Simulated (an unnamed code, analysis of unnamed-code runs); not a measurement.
**H_O (+1) in a 96-atom cell of Li2O (Fm-3m)**

One charge state (+1) of a hydrogen on a lattice site in Li2O (Fm-3m), run in a cell of 96 host atoms with 1 O taken out and 1 H put in.

Method: plane-wave PAW DFT, r2SCAN; relaxation and single points of a defect supercell at fixed charge in a uniform background, in the unnamed code.

**1. The structure**

The cell holds 96 atoms: 64 Li, 31 O and 1 H. Cell: a = 9.146 Å, b = 9.146 Å, c = 9.146 Å, α = 90.0°, β = 90.0°, γ = 90.0°. It derives from Li2O (space group Fm-3m). Nearest the centre at fractional (0.500, 0.500, 0.500): H93 at 0.00 Å, Li4 at 1.98 Å, Li31 at 1.98 Å, Li20 at 1.98 Å, Li54 at 1.98 Å, Li62 at 1.98 Å, Li73 at 1.98 Å, Li39 at 1.98 Å. The cell carries charge +1.

Screening for the image-charge correction: ε∞ = 2.93, ε0 = 6.74, computed on the host (DFPT, PBEsol, on the LDA cell), and a cell off the functional's own equilibrium shifts the ionic part.

The cell's shortest repeat is 9.1 Å.

**2. Relaxing the atoms, r2SCAN**

Random displacements of about 0.05 Å break the site symmetry at the start, so that the relaxation can reach a distorted minimum if there is one. Forces are taken at the zone centre alone. The cell holds 1 electron fewer than the neutral one, with a uniform background that keeps it neutral on the whole.

qp1.relax_smeared/input.yaml

```yaml
crystal:
  lattice:
    - [9.14563335, 0.0, 0.0]
    - [0.0, 9.14563335, 0.0]
    - [0.0, 0.0, 9.14563335]
  atoms:
    - { symbol: Li, position: [0.125, 0.125, 0.375] }
    - { symbol: Li, position: [0.125, 0.375, 0.125] }
[... 1 atom line left out ...]
    - { symbol: Li, position: [0.375, 0.375, 0.375] }
[... 1 atom line left out ...]
    - { symbol: Li, position: [0.125, 0.375, 0.375] }
    - { symbol: Li, position: [0.375, 0.125, 0.375] }
    - { symbol: Li, position: [0.375, 0.375, 0.125] }
[... 5 atom lines left out ...]
    - { symbol: Li, position: [0.125, 0.375, 0.625] }
    - { symbol: Li, position: [0.375, 0.125, 0.625] }
    - { symbol: Li, position: [0.375, 0.375, 0.875] }
[... 3 atom lines left out ...]
    - { symbol: Li, position: [0.375, 0.375, 0.625] }
[... 3 atom lines left out ...]
    - { symbol: O, position: [0.25, 0.25, 0.5] }
    - { symbol: Li, position: [0.125, 0.625, 0.375] }
[... 1 atom line left out ...]
    - { symbol: Li, position: [0.375, 0.625, 0.125] }
    - { symbol: Li, position: [0.375, 0.875, 0.375] }
[... 2 atom lines left out ...]
    - { symbol: Li, position: [0.375, 0.625, 0.375] }
[... 3 atom lines left out ...]
    - { symbol: O, position: [0.25, 0.5, 0.25] }
[... 3 atom lines left out ...]
    - { symbol: Li, position: [0.375, 0.625, 0.625] }
[... 1 atom line left out ...]
    - { symbol: Li, position: [0.125, 0.625, 0.625] }
[... 1 atom line left out ...]
    - { symbol: Li, position: [0.375, 0.625, 0.875] }
    - { symbol: Li, position: [0.375, 0.875, 0.625] }
[... 2 atom lines left out ...]
    - { symbol: O, position: [0.25, 0.5, 0.75] }
    - { symbol: O, position: [0.25, 0.75, 0.5] }
    - { symbol: Li, position: [0.625, 0.125, 0.375] }
    - { symbol: Li, position: [0.625, 0.375, 0.125] }
[... 1 atom line left out ...]
    - { symbol: Li, position: [0.875, 0.375, 0.375] }
[... 1 atom line left out ...]
    - { symbol: Li, position: [0.625, 0.375, 0.375] }
[... 3 atom lines left out ...]
    - { symbol: O, position: [0.5, 0.25, 0.25] }
[... 3 atom lines left out ...]
    - { symbol: Li, position: [0.625, 0.375, 0.625] }
[... 2 atom lines left out ...]
    - { symbol: Li, position: [0.625, 0.125, 0.625] }
    - { symbol: Li, position: [0.625, 0.375, 0.875] }
[... 1 atom line left out ...]
    - { symbol: Li, position: [0.875, 0.375, 0.625] }
[... 1 atom line left out ...]
    - { symbol: O, position: [0.5, 0.25, 0.75] }
[... 1 atom line left out ...]
    - { symbol: O, position: [0.75, 0.25, 0.5] }
    - { symbol: Li, position: [0.625, 0.625, 0.375] }
[... 3 atom lines left out ...]
    - { symbol: Li, position: [0.625, 0.625, 0.125] }
    - { symbol: Li, position: [0.625, 0.875, 0.375] }
    - { symbol: Li, position: [0.875, 0.625, 0.375] }
[... 2 atom lines left out ...]
    - { symbol: O, position: [0.5, 0.75, 0.25] }
    - { symbol: O, position: [0.75, 0.5, 0.25] }
[... 1 atom line left out ...]
    - { symbol: Li, position: [0.625, 0.625, 0.875] }
    - { symbol: Li, position: [0.625, 0.875, 0.625] }
    - { symbol: Li, position: [0.875, 0.625, 0.625] }
[... 1 atom line left out ...]
    - { symbol: Li, position: [0.625, 0.625, 0.625] }
[... 3 atom lines left out ...]
    - { symbol: H, position: [0.5, 0.5, 0.5] }
    - { symbol: O, position: [0.5, 0.75, 0.75] }
    - { symbol: O, position: [0.75, 0.5, 0.75] }
    - { symbol: O, position: [0.75, 0.75, 0.5] }
  host:
    repeats: [2, 2, 2]
    atoms:
      - { symbol: Li, position: [0.25, 0.25, 0.75] }
      - { symbol: Li, position: [0.25, 0.75, 0.25] }
      # ... 10 more atoms of the perfect host
total_charge: 1
basis:
  ecutwfc: 500
  xc_grid: 2
hamiltonian:
  xc: r2scan
kpoints:
  mp_grid: { grid: [1, 1, 1] }
scf:
  occupations: { method: fermi_dirac, width: 0.01 }
  max_iter: 100
output:
  forces: true
  charged_corrections:
    epsilon: 2.93
    static_epsilon: 6.74
    defect_position: [0.5, 0.5, 0.5]
relax:
  f_tol: 0.01
  max_steps: 80
  random_displacement: { amplitude: 0.05, seed: 8961 }
checkpoint:
  write: "../qp1.relax_smeared.run"
  compress: false
  write_wavefunctions: true
  write_every: 100000
```

On the command line:

```sh
dft run input.yaml --threads 4 --pin off --max-ram 14131MiB --backend cpu --events-out ev --progress --plain --runs-dir out
```

Numbers of over 12 decimals in the logs are rounded to 6 here.

What it wrote:

```text
[... repeated set-up lines and file paths are left out, and long positions are rounded to six places ...]
Engine: dft, aarch64-unknown-linux-gnu
Pseudopotentials: kind: paw
Pseudopotential: Li, paw, valence charge 3, recommended cutoff 500 eV (meta_gga), Li.paw
Pseudopotential: O, paw, valence charge 6, recommended cutoff 500 eV (meta_gga), O.paw
Pseudopotential: H, paw, valence charge 1, recommended cutoff 500 eV (meta_gga), H.paw
Functional definition: r2SCAN
  parameter k0 = 0.174
  parameter k1 = 0.065
  parameter a1 = 4.9479
  exchange = r2scan_x(k0 = k0, k1 = k1, a1 = a1)
  correlation = r2scan_c
Crystal: 96 atoms, lattice volume = 764.965 Å³
Basis set: ecut = 500 eV, 19549 PW (Γ), exchange–correlation on 144×144×144 points (8 copies of the dense FFT grid, shifted against one another)
Bands: 285, of which v1, the nominal top of the filled ones, is band 189 counted from 1 (188 counted from 0)
Symmetry: 1 space group operations
k-points: 1
Non-local potential: Li, projectors of the file, l = 0: 3, l = 1: 2, l = 2: 1
Non-local potential: O, projectors of the file, l = 0: 2, l = 1: 2, l = 2: 1
Non-local potential: H, projectors of the file, l = 0: 2, l = 1: 1
PAW form: soft (Blöchl's): semilocal exchange-correlation on the pseudo side does not see the compensation charge
PAW frozen core: O, regenerated for the run's functional (the file was generated under x = pbe(κ = 0.804, μ = 0.219515), c = pbe(β = 0.066725))
PAW one-centre angular grid: Li, 302 points (default); XC on 327 of its mesh's 2665 points in the sphere
PAW one-centre angular grid: O, 302 points (default); XC on 160 Gauss nodes
PAW one-centre angular grid: H, 302 points (default); XC on 160 Gauss nodes
Initial density: superposition of atomic densities (neutral atoms scaled as one to the charged cell's electrons: chi_scale 0, normalization atom), corrected by the library's trained network
Initial wavefunctions: pseudopotential atomic-orbital guess
Functional: x = r2scan, c = r2scan; τ floored in thin density (d = 2e-4 eV/Å³)
SCF iter   1: F=—  HF=-30875.926103 eV  |F-HF|=—  |Δ(HF+E_count)|=         —  Δρ=1.10e-2  dr2=1.17e0  dr2_τ=2.11e0  ethr=1.77e-3  ⟨swp⟩=6.0  Hψ=1244  notcnv=0  defer=49
preconditioner: auto → Resta (q_TF=auto, 2.426 Å⁻¹)  ε∞=2.6  [insulator: Δε(μ)=5.426 eV  Ē_g=16.567 eV  σ=0.010 eV  W_gap=1.00  n_scr=178 (ndim 8)  ℏωp=21.2 eV  f_vac=0.000  D(μ)=0.00/eV (n_scr^D=0)  ε∞_Penn≈2.6]
SCF iter   2: F=—  HF=-30878.704278 eV  |F-HF|=—  |Δ(HF+E_count)|=    2.78e0  Δρ=5.05e-3  dr2=1.39e-1  dr2_τ=2.74e-2  ethr=3.11e-4  ⟨swp⟩=3.0  Hψ=461  notcnv=0  defer=89
SCF iter   3: F=—  HF=-30878.706862 eV  |F-HF|=—  |Δ(HF+E_count)|=   2.58e-3  Δρ=2.03e-3  dr2=3.25e-2  dr2_τ=1.71e-3  ethr=3.66e-5  ⟨swp⟩=3.0  Hψ=301  notcnv=0  defer=89
SCF iter   4: F=—  HF=-30878.704083 eV  |F-HF|=—  |Δ(HF+E_count)|=   2.78e-3  Δρ=4.76e-4  dr2=1.33e-3  dr2_τ=1.66e-4  ethr=8.59e-6  ⟨swp⟩=2.0  Hψ=429  notcnv=0  defer=89
SCF iter   5: F=—  HF=-30878.704959 eV  |F-HF|=—  |Δ(HF+E_count)|=   8.76e-4  Δρ=2.47e-4  dr2=3.62e-4  dr2_τ=5.55e-5  ethr=3.53e-7  ⟨swp⟩=2.0  Hψ=328  notcnv=0  defer=89
SCF iter   6: F=—  HF=-30878.704914 eV  |F-HF|=—  |Δ(HF+E_count)|=   4.51e-5  Δρ=5.93e-5  dr2=2.65e-5  dr2_τ=2.48e-6  ethr=9.57e-8  ⟨swp⟩=2.0  Hψ=321  notcnv=0  defer=89
SCF iter   7: F=-30878.704915 eV  HF=-30878.704915 eV  |F-HF|=4.45e-7  |Δ(HF+E_count)|=   8.71e-7  Δρ=1.43e-5  dr2=1.50e-6  dr2_τ=1.11e-7  ethr=6.61e-10  ⟨swp⟩=2.0  Hψ=799  notcnv=0
SCF 1 converged in 7 iterations: F = -30878.704915 eV  dr2 = 1.50e-6
  greatest PAW one-centre occupation: 0.999 electrons in one spin orbital (limit 2), on the Li atom at site 12 (counted from 0), in its partial waves of l = 0
relax step   1: F+E_penalty+E_count = -30878.70491452 eV  Δ(F+E_penalty+E_count) = +0.000e0 eV  max|allowed force component| = 1.119e0 eV/Å  Δτ_max = 0.0000 Å  (7 SCF iters, dr2 threshold 2.50e-6 eV, accepted)
[... the SCF cycles and remarks between the steps are left out from here to the last step ...]
relax step   2: F+E_penalty+E_count = -30880.02249282 eV  Δ(F+E_penalty+E_count) = -1.318e0 eV  max|allowed force component| = 5.673e-1 eV/Å  Δτ_max = 0.1240 Å  (6 SCF iters, dr2 threshold 7.83e-5 eV, accepted)
relax step   3: F+E_penalty+E_count = -30880.49098823 eV  Δ(F+E_penalty+E_count) = -4.685e-1 eV  max|allowed force component| = 2.733e-2 eV/Å  Δτ_max = 0.0586 Å  (6 SCF iters, dr2 threshold 2.01e-5 eV, accepted)
relax step   4: F+E_penalty+E_count = -30880.49099315 eV  Δ(F+E_penalty+E_count) = -4.923e-6 eV  max|allowed force component| = 2.740e-2 eV/Å  Δτ_max = 0.0000 Å  (4 SCF iters, accepted)
SCF iter   1: F=—  HF=-30880.491383 eV  |F-HF|=—  |Δ(HF+E_count)|=         —  Δρ=3.37e-4  dr2=4.87e-4  dr2_τ=4.81e-3  ethr=2.74e-6  ⟨swp⟩=5.0  Hψ=715  notcnv=0  defer=89
SCF iter   2: F=—  HF=-30880.491190 eV  |F-HF|=—  |Δ(HF+E_count)|=   1.93e-4  Δρ=1.82e-4  dr2=1.40e-4  dr2_τ=1.50e-5  ethr=1.29e-7  ⟨swp⟩=2.0  Hψ=459  notcnv=0  defer=89
SCF iter   3: F=—  HF=-30880.491294 eV  |F-HF|=—  |Δ(HF+E_count)|=   1.05e-4  Δρ=6.59e-5  dr2=2.49e-5  dr2_τ=4.39e-6  ethr=3.69e-8  ⟨swp⟩=2.0  Hψ=294  notcnv=0  defer=89
SCF iter   4: F=—  HF=-30880.491999 eV  |F-HF|=—  |Δ(HF+E_count)|=   7.05e-4  Δρ=1.23e-5  dr2=1.00e-6  dr2_τ=8.83e-8  ethr=6.58e-9  ⟨swp⟩=2.0  Hψ=317  notcnv=0  defer=89
SCF iter   5: F=—  HF=-30880.491999 eV  |F-HF|=—  |Δ(HF+E_count)|=   1.33e-7  Δρ=4.45e-6  dr2=1.24e-7  dr2_τ=1.20e-8  ethr=2.65e-10  ⟨swp⟩=2.0  Hψ=290  notcnv=0  defer=89
SCF iter   6: F=-30880.491999 eV  HF=-30880.491999 eV  |F-HF|=3.17e-9  |Δ(HF+E_count)|=   3.19e-8  Δρ=1.34e-6  dr2=9.75e-9  dr2_τ=1.17e-9  ethr=2.65e-11  ⟨swp⟩=3.0  Hψ=630  notcnv=0
SCF 5 converged in 6 iterations: F = -30880.491999 eV  dr2 = 9.75e-9
relax step   5: F+E_penalty+E_count = -30880.49199929 eV  Δ(F+E_penalty+E_count) = -1.006e-3 eV  max|allowed force component| = 9.143e-4 eV/Å  Δτ_max = 0.0049 Å  (6 SCF iters, accepted)
NSCF: frozen V_eff on 1 k-points
the search or the solves at the SCF's close seem to have found levels that the self-consistency loop had missed (the run counts 1). By its estimate they hold under 1e-12 electrons; where the run keeps them, the occupations were computed again with them
iter 1 solved again at ethr=2.50e-12 eV; its pass at ethr=3.10e-3 eV (dr2=9.45e-9 eV) is discarded
SCF iter   1: F=—  HF=-30880.491999 eV  |F-HF|=—  |Δ(HF+E_count)|=         —  Δρ=1.34e-6  dr2=9.76e-9  dr2_τ=1.17e-9  ethr=2.50e-12  ⟨swp⟩=3.0  Hψ=973  notcnv=0
SCF iter   2: F=-30880.491999 eV  HF=-30880.491999 eV  |F-HF|=6.91e-10  |Δ(HF+E_count)|=  1.46e-10  Δρ=5.35e-7  dr2=1.45e-9  dr2_τ=3.69e-10  ethr=2.50e-12  ⟨swp⟩=2.0  Hψ=478  notcnv=0
SCF 6 converged in 2 iterations: F = -30880.491999 eV  dr2 = 1.45e-9
NSCF: frozen V_eff on 1 k-points
the band table was solved once a step of the walk had ended and its energy, with any forces and stress, was formed, with the checks that follow a solve (899 applications of the Hamiltonian). They found nothing against the state; [...]
SCF converged after 2 iterations
Free energy (F): -30880.491999 eV
Harris-Foulkes:  -30880.491999 eV  (|F-HF|=6.91e-10)
Internal energy: -30880.491999 eV  (E = F + TS)
E sigma→0 (E₀):  -30880.491999 eV
Fermi energy:    5.577616 eV
--- Per-component energies (eV) ---
  E_band       = -5848.240804
  E_kinetic    = 7014.765488
  E_local      = -18033.104642  (includes V_loc(G=0)·N_el)
  E_nonlocal   = -646.361353
  E_hartree    = 6030.987502
  E_xc         = -3026.360946
  E_vxc        = -4357.938351  (∫ρ·V_xc dr)
  E_paw        = -6361.061136  (= ΣΔE_a)
  E_vpaw       = -2169.758114  (= ΣTr[D̂ρ^β])
  E_aug_tail   = 0.027440  (compensation charges beyond the density's cutoff)
  E_vtau       = 282.153257  (kinetic-family band-sum trace: ∫τ·v_τ [+ j·A + Jᵃ·Aᵃ] dr)
  E_ewald      = -15858.394185
  E_core_change = -0.990168  (= ΣΔE_core)
  E_smearing   = -0.000000  (= −TS)
  E_closure    = 0.000000  (closes the sum)
  E_deformation_potential = 17.768335  (in the stress; not in F)
  Σ components = -30880.491999   (vs F -30880.491999, Δ=0.00e0)
--- Forces (eV/Å), atoms counted from 1 ---
  atom   1  Li    -0.00110901    -0.00067129    -0.00069518
  atom   2  Li    -0.00061699     0.00007531    -0.00012687
  [... 1 atom left out ...]
  atom   4  Li    -0.00010217    -0.00008722    -0.00007624
  [... 15 atoms left out ...]
  atom  20  Li    -0.00028320    -0.00000896    -0.00051420
  [... 10 atoms left out ...]
  atom  31  Li    -0.00004171    -0.00020298     0.00005227
  [... 7 atoms left out ...]
  atom  39  Li     0.00001190    -0.00046827    -0.00018248
  [... 14 atoms left out ...]
  atom  54  Li    -0.00042597    -0.00005410    -0.00003284
  [... 3 atoms left out ...]
  atom  58  O     -0.00066478    -0.00076832    -0.00083702
  [... 3 atoms left out ...]
  atom  62  Li    -0.00059693    -0.00000981    -0.00039902
  [... 10 atoms left out ...]
  atom  73  Li    -0.00042685    -0.00045744    -0.00004025
  [... 15 atoms left out ...]
  atom  89  Li    -0.00023808    -0.00030744    -0.00052951
  [... 3 atoms left out ...]
  atom  93  H      0.00005115    -0.00005891     0.00046227
  [... 3 atoms left out ...]
  max |Σ_I F_I| component: 3.76e-2 eV/Å
--- Charged-cell corrections in eV (Makov–Payne, q = +1.000 e, ε = 6.740) ---
  F (periodic)     = -30880.491999  (uncorrected; the corrections below are reported, never added to it)
  E_corr1          = +0.331400  (monopole, q²α_M/2εL)
  F Makov-Payne    = -30880.160599  (F + E_corr1; no measured alignment; for a localised charge, not one spread in a band: unchecked)
  no potential alignment in this run, which stands beside a crystal: run the host's input off dft write-host-input, and read the two finished runs by dft place-levels (neither reads a slab, a wire or a sheet, whose cell leaves a vacuum)
--- Band table (eV) ---
  k-point 0: bands = ["-41.6628", "-41.6258", "-41.6257", "-41.6255", [... 277 left out ...] "17.4202", "17.4203", "17.4203", "17.4385"]
--- Relaxed structure (5 steps of the walk, 5 accepted, 0 SCFs on fresh bases) ---
  F+E_penalty+E_count = -30880.49199929 eV   max|allowed force component| = 9.143e-4 eV/Å
  atoms:
    - { symbol: Li, position: [0.125477, 0.124849, 0.375118] }
    - { symbol: Li, position: [0.125454, 0.374758, 0.125131] }
    [... 1 atom left out ...]
    - { symbol: Li, position: [0.366970, 0.366306, 0.366643] }
    [... 15 atoms left out ...]
    - { symbol: Li, position: [0.366962, 0.366306, 0.634222] }
    [... 10 atoms left out ...]
    - { symbol: Li, position: [0.366956, 0.633877, 0.366633] }
    [... 7 atoms left out ...]
    - { symbol: Li, position: [0.366930, 0.633897, 0.634214] }
    [... 14 atoms left out ...]
    - { symbol: Li, position: [0.634553, 0.366294, 0.366622] }
    [... 3 atoms left out ...]
    - { symbol: O, position: [0.500732, 0.251720, 0.252053] }
    [... 3 atoms left out ...]
    - { symbol: Li, position: [0.634552, 0.366282, 0.634217] }
    [... 10 atoms left out ...]
    - { symbol: Li, position: [0.634546, 0.633887, 0.366627] }
    [... 15 atoms left out ...]
    - { symbol: Li, position: [0.634524, 0.633876, 0.634224] }
    [... 3 atoms left out ...]
    - { symbol: H, position: [0.500738, 0.500092, 0.500402] }
    [... 3 atoms left out ...]
```

It took 54 s on 4 threads of Arm Neoverse V2, shared host; peak memory 1.3 GiB.

Step by step:

```
step  energy less that of the first step (eV)  largest force component (eV/Å)
   1                                   0.0000                          1.1193
   2                                  -1.3176                          0.5673
   3                                  -1.7861                          0.0273
   4                                  -1.7861                          0.0274
   5                                  -1.7871                          0.0009
```

The atoms that moved most (Å, from the sites as typed, ahead of the random displacement, the mean shift of all atoms taken out):

```
atom      dx      dy      dz  length
Li62   0.081  -0.080   0.081   0.140
Li89   0.081   0.080   0.081   0.140
Li73   0.081   0.081  -0.080   0.140
Li54   0.081  -0.080  -0.080   0.139
Li39  -0.080   0.081   0.081   0.139
Li20  -0.080  -0.080   0.081   0.139
Li31  -0.080   0.080  -0.080   0.139
 Li4  -0.080  -0.080  -0.080   0.139
```

The largest force component ends at 0.0009 eV/Å, within the tolerance of 0.01 eV/Å. The energy fell by 1.79 eV, counted from the randomly displaced start.

Neighbours of H93 at the end:

```
atom  distance (Å)
 Li4         2.119
Li31         2.119
Li73         2.119
Li20         2.119
Li54         2.119
Li89         2.119
Li39         2.120
Li62         2.120
```

(Part 1 of 2 ends here.)

[Logs are printed without paths, hosts, clocks, repeated set-up lines and the standing remarks that a program may print on its own settings, such as how far it seeks lower states.]

[Hosts, paths, dates, database ids (printed as entryN), source tags and the programs' standing remarks are cut or masked in the printed files.]

[A defect's name tells the site on which it was built; relaxed atoms can leave that site.]

[For some hosts the program warned that the k-mesh of the response run may be too coarse for force constants and the static dielectric constant; such warnings are not shown here.]
